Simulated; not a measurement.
## Bands by layer and vacuum level of monolayer SnO

Wanted: the bands by layer, the work function or ionisation potential, and valence spectra of monolayer SnO. Spin–orbit coupling is left out of the bands unless a step names it.

Calculated with an electronic-structure code; DFT, PBEsol, plane-wave PAW, default files, scalar-relativistic.

**1. The structure**

The cell holds 4 atoms: 2 Sn and 2 O. Cell: a = 3.799 Å, b = 3.799 Å, c = 17.736 Å, α = 90.0°, β = 90.0°, γ = 82.3°. It derives from SnO. How the cell was made: sheets cut from a layered crystal; 1 sheet; fields of 0 to 0.4 V/Å follow. Regions: L1, 1 atom (1 Sn); L2, 2 atoms (2 O); L3, 1 atom (1 Sn). Vacuum lies along c.

**2. Relaxation**

Levels and vacuum steps follow bond lengths, so the atoms are relaxed first. A dispersion term is on.

File input.yaml:

```yaml
crystal:
  lattice:
    - [3.798631332, 0.0, 0.0]
    - [0.507972433, 3.764513781, 0.0]
    - [0.0, 0.0, 17.73552]
  atoms:
    - { symbol: Sn, position: [0.0, 0.0, 0.577119814] }
    - { symbol: O, position: [0.93, 0.57, 0.501880971] }
    - { symbol: O, position: [0.57, 0.93, 0.501880971] }
    - { symbol: Sn, position: [0.559, 0.559, 0.422880186] }
kpoints:
  mp_grid: { grid: [6, 6, 1] }
scf:
  occupations: { method: fermi_dirac, width: 0.02 }
  n_extra_bands: 8
hamiltonian:
  xc: pbesol
  pseudopotentials: { kind: paw }
  dispersion: d3bj
output:
  forces: true
  write_potential: true
  volumetric_format: []
relax:
  f_tol: 0.03
  max_steps: 45
```

Command:

```
$ dft run input.yaml --threads 4 --pin off --max-ram 11264MiB --backend cpu --events-out ev --progress --plain --runs-dir out
```

Numbers of over 12 decimals in the logs are rounded to 6 here.

Log:

```text
scf.n_extra_bands = 8 over 20 filled bands (N_el = 40.0): the run solves 28 bands
Engine: dft, aarch64-unknown-linux-gnu
Pseudopotentials: kind: paw
Pseudopotential: Sn, paw, valence charge 14, recommended cutoff 420 eV (normal), Sn.paw
Pseudopotential: O, paw, valence charge 6, recommended cutoff 420 eV (normal), O.paw
Functional definition: PBEsol
  exchange = pbesol_x
  correlation = pbesol_c
Crystal: 4 atoms, lattice volume = 253.618 Å³
Basis set: ecut = 420 eV, 4975 PW (Γ), exchange–correlation on 54×54×240 points (8 copies of the dense FFT grid, shifted against one another)
Bands: 28, of which v1, the nominal top of the filled ones, is band 20 counted from 1 (19 counted from 0)
Symmetry: 2 space group operations
Space group: Cm (ITA 8), of the structure as read, at distance tolerance 6.3e-5 Å
k-points: 13 of 36 (time reversal used)
Non-local potential: Sn, projectors of the file, l = 0: 2, l = 1: 2, l = 2: 2, l = 3: 2
Non-local potential: O, projectors of the file, l = 0: 2, l = 1: 2, l = 2: 1
PAW form: soft (Blöchl's): semilocal exchange-correlation on the pseudo side does not see the compensation charge
PAW frozen core: Sn, regenerated for the run's functional, and the local potential with it (the file was generated under x = pbe(κ = 0.804, μ = 0.219515), c = pbe(β = 0.066725))
PAW frozen core: O, regenerated for the run's functional, and the local potential with it (the file was generated under x = pbe(κ = 0.804, μ = 0.219515), c = pbe(β = 0.066725))
PAW one-centre angular grid: Sn, 590 points (default); XC on 64 Gauss nodes
PAW one-centre angular grid: O, 110 points (default); XC on 64 Gauss nodes
Initial density: superposition of atomic densities (neutral atoms: chi_scale 0, normalization atom), corrected by the library's trained network
Initial wavefunctions: pseudopotential atomic-orbital guess
Functional: x = pbesol(κ = 0.804, μ = 0.123457), c = pbesol(β = 0.046)
SCF iter   1: F=—  HF=-13017.725603 eV  |F-HF|=—  |Δ(HF+E_count)|=         —  Δρ=6.68e-3  dr2=5.49e-2  ethr=1.77e-3  ⟨swp⟩=7.0  Hψ=1856  notcnv=0  defer=1
preconditioner: auto → LDOS  [metal: Δε(μ)=0.034 eV  Ē_g=18.027 eV  σ=0.020 eV  W_gap=0.36  n_scr=38 (ndim 8)  ℏωp=14.7 eV  f_vac=0.633  D(μ)=1.79/eV (n_scr^D=6)  β→1.0]
SCF iter   2: F=—  HF=-13017.719520 eV  |F-HF|=—  |Δ(HF+E_count)|=   6.08e-3  Δρ=4.44e-3  dr2=4.10e-2  ethr=1.37e-4  ⟨swp⟩=3.0  Hψ=857  notcnv=0  defer=32
SCF iter   3: F=—  HF=-13017.712554 eV  |F-HF|=—  |Δ(HF+E_count)|=   6.97e-3  Δρ=6.95e-4  dr2=1.27e-3  ethr=1.02e-4  ⟨swp⟩=2.0  Hψ=509  notcnv=0  defer=32
SCF iter   4: F=—  HF=-13017.712696 eV  |F-HF|=—  |Δ(HF+E_count)|=   1.42e-4  Δρ=1.34e-4  dr2=4.07e-5  ethr=3.17e-6  ⟨swp⟩=2.5  Hψ=504  notcnv=0  defer=32
iter 5 did not close the SCF: its close was put off for the readings that it lacked (scf_convergence_deferred on its scf_iter line)
SCF iter   5: F=-13017.712718 eV  HF=-13017.712725 eV  |F-HF|=6.58e-6  |Δ(HF+E_count)|=   2.86e-5  Δρ=5.90e-5  dr2=1.22e-5  ethr=1.02e-7  ⟨swp⟩=2.0  Hψ=631  notcnv=0  defer=32
SCF iter   6: F=-13017.712726 eV  HF=-13017.712725 eV  |F-HF|=8.84e-7  |Δ(HF+E_count)|=   3.79e-7  Δρ=1.14e-5  dr2=5.05e-7  ethr=3.04e-8  ⟨swp⟩=9.7  Hψ=2687  notcnv=0
SCF 1 converged in 6 iterations: F = -13017.712726 eV  dr2 = 5.05e-7
  greatest PAW one-centre occupation: 0.993 electrons in one spin orbital (limit 2), on the Sn atom at site 0 (counted from 0), in its partial waves of l = 2
relax step   1: F+E_penalty+E_count = -13017.71272590 eV  Δ(F+E_penalty+E_count) = +0.000e0 eV  max|allowed force component| = 7.015e0 eV/Å  Δτ_max = 0.0000 Å  (6 SCF iters, dr2 threshold 2.25e-5 eV, accepted)
Initial density: handed on by an earlier stage of this run
Initial wavefunctions: those handed on with the density
iter 1 solved again at ethr=9.89e-4 eV; its pass at ethr=3.10e-3 eV (dr2=3.95e-1 eV) is discarded
SCF iter   1: F=—  HF=-13020.650851 eV  |F-HF|=—  |Δ(HF+E_count)|=         —  Δρ=1.29e-2  dr2=3.96e-1  ethr=9.89e-4  ⟨swp⟩=1.2  Hψ=2005  notcnv=0  defer=15
preconditioner: auto → Resta (q_TF=auto, 2.005 Å⁻¹)  ε∞=1.6  [insulator: Δε(μ)=2.392 eV  Ē_g=18.603 eV  σ=0.020 eV  W_gap=1.00  n_scr=38 (ndim 8)  ℏωp=14.7 eV  f_vac=0.654  D(μ)=0.00/eV (n_scr^D=0)  ε∞_Penn≈1.6  vacuum switching on, ρ_ref=2.5e-2 e/Å³]
SCF iter   2: F=—  HF=-13020.538246 eV  |F-HF|=—  |Δ(HF+E_count)|=   1.13e-1  Δρ=5.52e-3  dr2=6.90e-2  ethr=9.89e-4  ⟨swp⟩=2.5  Hψ=502  notcnv=0  defer=15
SCF iter   3: F=—  HF=-13020.530598 eV  |F-HF|=—  |Δ(HF+E_count)|=   7.65e-3  Δρ=3.78e-3  dr2=3.38e-2  ethr=1.72e-4  ⟨swp⟩=3.4  Hψ=685  notcnv=0  defer=38
SCF iter   4: F=—  HF=-13020.524899 eV  |F-HF|=—  |Δ(HF+E_count)|=   5.70e-3  Δρ=1.28e-3  dr2=2.17e-3  ethr=8.46e-5  ⟨swp⟩=2.2  Hψ=543  notcnv=0  defer=38
SCF iter   5: F=—  HF=-13020.524895 eV  |F-HF|=—  |Δ(HF+E_count)|=   4.79e-6  Δρ=3.75e-4  dr2=3.69e-4  ethr=5.43e-6  ⟨swp⟩=2.0  Hψ=504  notcnv=0  defer=38
SCF iter   6: F=-13020.524899 eV  HF=-13020.524894 eV  |F-HF|=5.18e-6  |Δ(HF+E_count)|=   8.64e-7  Δρ=8.99e-5  dr2=1.45e-5  ethr=2.50e-7  ⟨swp⟩=11.5  Hψ=3234  notcnv=0
SCF 2 converged in 6 iterations: F = -13020.524899 eV  dr2 = 1.45e-5
  greatest PAW one-centre occupation: 0.994 electrons in one spin orbital (limit 2), on the Sn atom at site 0 (counted from 0), in its partial waves of l = 2
relax step   2: F+E_penalty+E_count = -13020.52489891 eV  Δ(F+E_penalty+E_count) = -2.812e0 eV  max|allowed force component| = 2.838e0 eV/Å  Δτ_max = 0.1906 Å  (6 SCF iters, dr2 threshold 1.00e-4 eV, accepted)
iter 1 solved again at ethr=1.08e-3 eV; its pass at ethr=3.10e-3 eV (dr2=4.31e-1 eV) is discarded
SCF iter   1: F=—  HF=-13021.304254 eV  |F-HF|=—  |Δ(HF+E_count)|=         —  Δρ=1.07e-2  dr2=4.33e-1  ethr=1.08e-3  ⟨swp⟩=1.2  Hψ=1817  notcnv=0  defer=26
preconditioner: auto → Resta (q_TF=auto, 2.005 Å⁻¹)  ε∞=1.6  [insulator: Δε(μ)=2.584 eV  Ē_g=18.778 eV  σ=0.020 eV  W_gap=1.00  n_scr=38 (ndim 8)  ℏωp=14.7 eV  f_vac=0.660  D(μ)=0.00/eV (n_scr^D=0)  ε∞_Penn≈1.6  vacuum switching on, ρ_ref=2.6e-2 e/Å³]
SCF iter   2: F=—  HF=-13021.168679 eV  |F-HF|=—  |Δ(HF+E_count)|=   1.36e-1  Δρ=4.91e-3  dr2=4.67e-2  ethr=1.08e-3  ⟨swp⟩=2.8  Hψ=519  notcnv=0  defer=26
SCF iter   3: F=—  HF=-13021.156881 eV  |F-HF|=—  |Δ(HF+E_count)|=   1.18e-2  Δρ=2.03e-3  dr2=8.17e-3  ethr=1.17e-4  ⟨swp⟩=3.3  Hψ=702  notcnv=0  defer=34
SCF iter   4: F=—  HF=-13021.155278 eV  |F-HF|=—  |Δ(HF+E_count)|=   1.60e-3  Δρ=5.46e-4  dr2=4.05e-4  ethr=2.04e-5  ⟨swp⟩=2.2  Hψ=546  notcnv=0  defer=34
SCF iter   5: F=—  HF=-13021.155288 eV  |F-HF|=—  |Δ(HF+E_count)|=   9.91e-6  Δρ=1.83e-4  dr2=6.54e-5  ethr=2.50e-7  ⟨swp⟩=11.4  Hψ=3403  notcnv=0
SCF iter   6: F=-13021.155269 eV  HF=-13021.155288 eV  |F-HF|=1.90e-5  |Δ(HF+E_count)|=   3.22e-7  Δρ=9.67e-5  dr2=2.60e-5  ethr=1.64e-7  ⟨swp⟩=13.1  Hψ=3376  notcnv=0
SCF 3 converged in 6 iterations: F = -13021.155269 eV  dr2 = 2.60e-5
  greatest PAW one-centre occupation: 0.994 electrons in one spin orbital (limit 2), on the Sn atom at site 3 (counted from 0), in its partial waves of l = 2
relax step   3: F+E_penalty+E_count = -13021.15526889 eV  Δ(F+E_penalty+E_count) = -6.304e-1 eV  max|allowed force component| = 7.823e-1 eV/Å  Δτ_max = 0.1949 Å  (6 SCF iters, dr2 threshold 1.00e-4 eV, accepted)
[...]
relax step   4: F+E_penalty+E_count = -13021.22195043 eV  Δ(F+E_penalty+E_count) = -6.668e-2 eV  max|allowed force component| = 1.551e-2 eV/Å  Δτ_max = 0.1146 Å  (6 SCF iters, dr2 threshold 4.65e-5 eV, accepted)
iter 1 solved again at ethr=5.64e-9 eV; its pass at ethr=3.10e-3 eV (dr2=2.26e-6 eV) is discarded
SCF iter   1: F=—  HF=-13021.221983 eV  |F-HF|=—  |Δ(HF+E_count)|=         —  Δρ=3.60e-5  dr2=2.25e-6  ethr=5.64e-9  ⟨swp⟩=1.1  Hψ=1041  notcnv=0  defer=33
preconditioner: auto → Resta (q_TF=auto, 2.005 Å⁻¹)  ε∞=1.6  [insulator: Δε(μ)=2.539 eV  Ē_g=18.758 eV  σ=0.020 eV  W_gap=1.00  n_scr=38 (ndim 8)  ℏωp=14.7 eV  f_vac=0.657  D(μ)=0.00/eV (n_scr^D=0)  ε∞_Penn≈1.6  vacuum switching on, ρ_ref=2.6e-2 e/Å³]
SCF iter   2: F=—  HF=-13021.221951 eV  |F-HF|=—  |Δ(HF+E_count)|=   3.18e-5  Δρ=2.21e-5  dr2=1.08e-6  ethr=5.63e-9  ⟨swp⟩=2.0  Hψ=450  notcnv=0  defer=33
SCF iter   3: F=—  HF=-13021.221951 eV  |F-HF|=—  |Δ(HF+E_count)|=   3.97e-8  Δρ=1.15e-5  dr2=2.12e-7  ethr=2.70e-9  ⟨swp⟩=2.0  Hψ=423  notcnv=0  defer=33
SCF iter   4: F=-13021.221951 eV  HF=-13021.221951 eV  |F-HF|=1.36e-9  |Δ(HF+E_count)|=   8.35e-8  Δρ=4.29e-6  dr2=3.54e-8  ethr=2.50e-10  ⟨swp⟩=9.8  Hψ=2363  notcnv=0
SCF 5 converged in 4 iterations: F = -13021.221951 eV  dr2 = 3.54e-8
relax step   5: F+E_penalty+E_count = -13021.22195135 eV  Δ(F+E_penalty+E_count) = -9.233e-7 eV  max|allowed force component| = 1.570e-2 eV/Å  Δτ_max = 0.0000 Å  (4 SCF iters, accepted)
NSCF: frozen V_eff on 13 k-points
the band table was solved once a step of the walk had ended and its energy, with any forces and stress, was formed, with the checks that follow a solve (2270 applications of the Hamiltonian). They found nothing against the state; the energy, forces and stress were not computed again (output.eigenvalues in the input reference)
WARN: The output density's exchange-correlation potential varies sharply where the density is thin. Do not read a vacuum level from v_tot or v_xc, or from such a field of the output density. On a cell that repeats whose density bears no net charge and no dipole along the vacuum's axis use v_es (v_loc + v_h of the components); under efield.dipole_correction with no amplitude use v_es + v_field, which holds any externa [...]
SCF converged after 4 iterations
Free energy (F): -13021.221951 eV
Harris-Foulkes:  -13021.221951 eV  (|F-HF|=1.36e-9)
Internal energy: -13021.221951 eV  (E = F + TS)
E sigma→0 (E₀):  -13021.221951 eV
Fermi energy:    -0.214174 eV
--- Per-component energies (eV) ---
  E_band       = -588.570575
  E_kinetic    = 723.139242
  E_local      = -21130.533294  (includes V_loc(G=0)·N_el)
  E_nonlocal   = 36.071244
  E_hartree    = 10470.620311
  E_xc         = -903.917386
  E_vxc        = -380.131807  (∫ρ·V_xc dr)
  E_paw        = -8433.516892  (= ΣΔE_a)
  E_vpaw       = -778.357820  (= ΣTr[D̂ρ^β])
  E_aug_tail   = 0.004787  (compensation charges beyond the density's cutoff)
  E_ewald      = 6216.711800
  E_disp       = -0.442020  (pairwise vdW)
  E_core_change = 0.640255  (= ΣΔE_core)
  E_smearing   = -0.000000  (= −TS)
  E_closure    = -0.000000  (closes the sum)
  Σ components = -13021.221951   (vs F -13021.221951, Δ=0.00e0)
--- Forces (eV/Å), atoms counted from 1 ---
  atom   1  Sn    -0.00833629    -0.00728697     0.00186356
  atom   2  O      0.00884972     0.01115290     0.00690909
  atom   3  O      0.01223616     0.00727881     0.00690909
  atom   4  Sn    -0.01277254    -0.01116481    -0.01570060
  max |Σ_I F_I| component: 2.30e-5 eV/Å
--- Band table (eV; the first three rows and the last of 13) ---
  k-point 0: bands = [... 16 lower, -4.1467, -3.6347, -2.2919, -1.6215, 1.3704, 1.6284, 3.7439, 3.8091, ... 4 higher]
  k-point 1: bands = [... 16 lower, -4.0234, -3.8785, -2.5770, -1.5845, 2.0039, 2.1677, 2.9806, 4.0942, ... 4 higher]
  k-point 2: bands = [... 16 lower, -4.5967, -4.0191, -2.7416, -1.6198, 1.8917, 2.2383, 3.2919, 3.8632, ... 4 higher]
  k-point 12: bands = [... 16 lower, -3.1197, -2.6057, -1.9539, -1.8689, 1.4363, 1.6360, 3.5180, 3.9450, ... 4 higher]
--- Relaxed structure (5 steps of the walk, 5 accepted, 0 SCFs on fresh bases) ---
  F+E_penalty+E_count = -13021.22195135 eV   max|allowed force component| = 1.570e-2 eV/Å
  atoms:
    - { symbol: Sn, position: [0.015004, 0.015004, 0.566943] }
    - { symbol: O, position: [1.014401, 0.514294, 0.500926] }
    - { symbol: O, position: [0.514294, 1.014401, 0.500926] }
    - { symbol: Sn, position: [0.515301, 0.515301, 0.434968] }
```

Elapsed: 7.7 s, on 4 threads of Arm Neoverse V2, shared host; peak memory 0.51 GiB.

The steps of the relaxation:

```
step  energy less that of the first step (eV)  largest force component (eV/Å)
   1                                   0.0000                          7.0147
   2                                  -2.8122                          2.8375
   3                                  -3.4425                          0.7823
   4                                  -3.5092                          0.0155
   5                                  -3.5092                          0.0157
```

The run keeps the 2 symmetry operations that it works with, so distortions that break them were not tested.

The atoms that moved most (Å):

```
atom      dx      dy      dz  length
  O2   0.292  -0.210  -0.017   0.360
  O3  -0.169   0.318  -0.017   0.360
 Sn4  -0.188  -0.165   0.214   0.329
 Sn1   0.065   0.056  -0.180   0.200
```

The relaxed structure:

```xyz
4
Lattice="3.7986 0.0000 0.0000 0.5080 3.7645 0.0000 0.0000 0.0000 17.7355" Properties=species:S:1:pos:R:3
Sn    0.0646    0.0565   10.0550
O     4.1146    1.9361    8.8842
O     2.4689    3.8187    8.8842
Sn    2.2192    1.9399    7.7144
```

This step gave:

- free energy: -13021.2220 eV
- Fermi energy: -0.2142 eV
- symmetry operations: 2
- gap on the k-mesh: 2.538 eV
- ionisation potential, upper face: 5.408 eV
- upper vacuum level less the lowest empty level (Kohn–Sham affinity): 2.869 eV
- ionisation potential, lower face: 5.408 eV

The relaxation ends 877 meV an atom lower, with a largest force component of 0.016 eV/Å.

**3. Layer-resolved bands, DOS and potential**

The main run: bands along the zone's path, the projected DOS and the planar potential.

File input.yaml:

```yaml
crystal:
  lattice:
    - [3.7986313322, 0.0, 0.0]
    - [0.507972433, 3.7645137808, 0.0]
    - [0.0, 0.0, 17.73552]
  atoms:
    - { symbol: Sn, position: [0.0150038025, 0.0150038025, 0.5669429383] }
    - { symbol: O, position: [1.0144012106, 0.5142943021, 0.5009255101] }
    - { symbol: O, position: [0.5142943021, 1.0144012106, 0.5009255101] }
    - { symbol: Sn, position: [0.5153006847, 0.5153006847, 0.4349679835] }
kpoints:
  mp_grid: { grid: [8, 8, 1] }
scf:
  occupations: { method: fermi_dirac, width: 0.02 }
  n_extra_bands: 8
hamiltonian:
  xc: pbesol
  pseudopotentials: { kind: paw }
output:
  forces: true
  write_potential: true
  volumetric_format: []
  dos:
    projected: true
    de: 0.05
    e_range: [-30, 12]
    method: { smearing: { sigma: 0.12, scheme: gaussian } }
  eigenstates:
    kpoints:
      - [0.5, 0.0, 0.0]
      - [0.45833333, 0.0, 0.0]
      - [0.41666667, 0.0, 0.0]
      - [0.375, 0.0, 0.0]
      - [0.33333333, 0.0, 0.0]
      - [0.29166667, 0.0, 0.0]
      # [... 38 more points ...]
      - [0.05555556, -0.05555556, 0.0]
      - [0.02777778, -0.02777778, 0.0]
    e_range: [-8.0, 6.0]
    unfold:
      supercell_matrix: [[1, 0, 0], [0, 1, 0], [0, 0, 1]]
      layers:
        axis: 3
        edges: [0.209432, 0.451457, 0.467125, 0.534786, 0.549613, 0.792479]
```

Log:

```text
[...]
Crystal: 4 atoms, lattice volume = 253.618 Å³
Basis set: ecut = 420 eV, 4975 PW (Γ), exchange–correlation on 54×54×240 points (8 copies of the dense FFT grid, shifted against one another)
Bands: 28, of which v1, the nominal top of the filled ones, is band 20 counted from 1 (19 counted from 0)
Symmetry: 2 space group operations
[...]
k-points: 21 of 64 (time reversal used)
[...]
SCF iter   1: F=—  HF=-13020.811056 eV  |F-HF|=—  |Δ(HF+E_count)|=         —  Δρ=8.31e-3  dr2=1.72e-1  ethr=1.77e-3  ⟨swp⟩=7.5  Hψ=3038  notcnv=0
[...]
SCF iter   8: F=-13020.779828 eV  HF=-13020.779828 eV  |F-HF|=2.03e-9  |Δ(HF+E_count)|=   2.19e-7  Δρ=1.57e-6  dr2=1.83e-8  ethr=1.51e-10  ⟨swp⟩=11.4  Hψ=4377  notcnv=0
SCF 1 converged in 8 iterations: F = -13020.779828 eV  dr2 = 1.83e-8
[...]
NSCF: frozen V_eff on 46 k-points
SCF converged after 8 iterations
an eigenvalue changed by more than its tolerance at an iteration that met the thresholds in force, so the SCF went on 1 time: the last check found none over its tolerance
Free energy (F): -13020.779828 eV
[...]
Internal energy: -13020.779828 eV  (E = F + TS)
E sigma→0 (E₀):  -13020.779828 eV
Fermi energy:    -0.162792 eV
[...]
--- Forces (eV/Å), atoms counted from 1 ---
  atom   1  Sn    -0.00831478    -0.00726817     0.02718178
  atom   2  O      0.00886418     0.01117949     0.00689073
  atom   3  O      0.01226444     0.00728959     0.00689073
  atom   4  Sn    -0.01281383    -0.01120090    -0.04100908
  max |Σ_I F_I| component: 4.58e-5 eV/Å
--- Band table (eV; the first three rows and the last of 21) ---
  k-point 0: bands = [... 16 lower, -4.1467, -3.6347, -2.2919, -1.6214, 1.3704, 1.6284, 3.7495, 3.8091, ... 4 higher]
  k-point 1: bands = [... 16 lower, -4.0727, -3.7746, -2.4670, -1.5978, 1.7477, 1.9550, 3.2921, 3.9627, ... 4 higher]
  k-point 2: bands = [... 16 lower, -4.2050, -3.9099, -2.7710, -1.5715, 2.3491, 2.5072, 2.6420, 3.8135, ... 4 higher]
  k-point 20: bands = [... 16 lower, -3.1196, -2.6057, -1.9539, -1.8689, 1.4363, 1.6360, 3.5181, 3.9450, ... 4 higher]
```

The job ended after 9.8 s (4 threads; peak memory 0.61 GiB).

Numbers from this step:

* free energy: -13020.7798 eV
* Fermi energy: -0.1628 eV
* gap on the k-mesh: 2.579 eV
* zero of energy: valence-band maximum
* share of occupied states in no projected shell: 0.0032 of the occupied states in the window
* ionisation potential, upper face: 5.365 eV
* upper vacuum level less the lowest empty level (Kohn–Sham affinity): 2.870 eV
* ionisation potential, lower face: 5.365 eV
* gap on the path: 2.495 eV

A(k,E), total over k along the path and E. Zero: valence-band maximum.

Ten even steps from '_' (0.04 eV⁻¹) to '@' (3.74 eV⁻¹), each cell a mean:
```
::::--####**====--::++****----::::----::..::..--++@@@@======
++++----**######%%@@%%##++++==--------::..::======****##****
__..----::::++++++====--**++==--======++++==--++++....::++++
____..------..______::****==::....______..::==++++==::--..__
__..--++##--..____..++--::----::..______..::::....--**--..__
==++==....==++====++::____..::==========--::____::::::======
::..________..--::..__________..::::::::----::::::______::--
____________________________________________________________
____________________________________________________________
____________________________________________________________
______..................__________________......::..........
----::::::::----------========--==++++==----::......::::::--
----::....::----------::::::==**++========::..________..----
__..::::::......________..--::..::======++**==----::--::....
____....::::--------::--::....::::......::--++====----------
..::--==++====----====--::..--..____________..--..::--==----
++==--::..__......____..--++--....____________::++--::......
**++::..__..::--::....::::....::----------::--::::--::------
::--====++==--::--++==..______::::------====::....--==--::::
____::++++++++++======--::::::..____________..--++----==++++
..::::..________....::--::..________________..::......______
++::____________________::________________..::______________
```
Columns: k along the path (Å⁻¹) from 0 to 3.19 (not evenly spaced); rows upwards: E (eV) from -6.42 to 6.37.

(Continued in part 2 of 4.)

[Logs are printed without paths, hosts, clocks, repeated set-up lines and the standing remarks that a program may print on its own settings, such as how far it seeks lower states.]

[Hosts, paths, dates, database ids (printed as entryN), source tags and the programs' standing remarks are cut or masked in the printed files.]

[Maps of the electrostatic potential energy from the program leave out the sawtooth potential of an applied field or a dipole correction, so their vacuum need not be flat; work functions include it.]
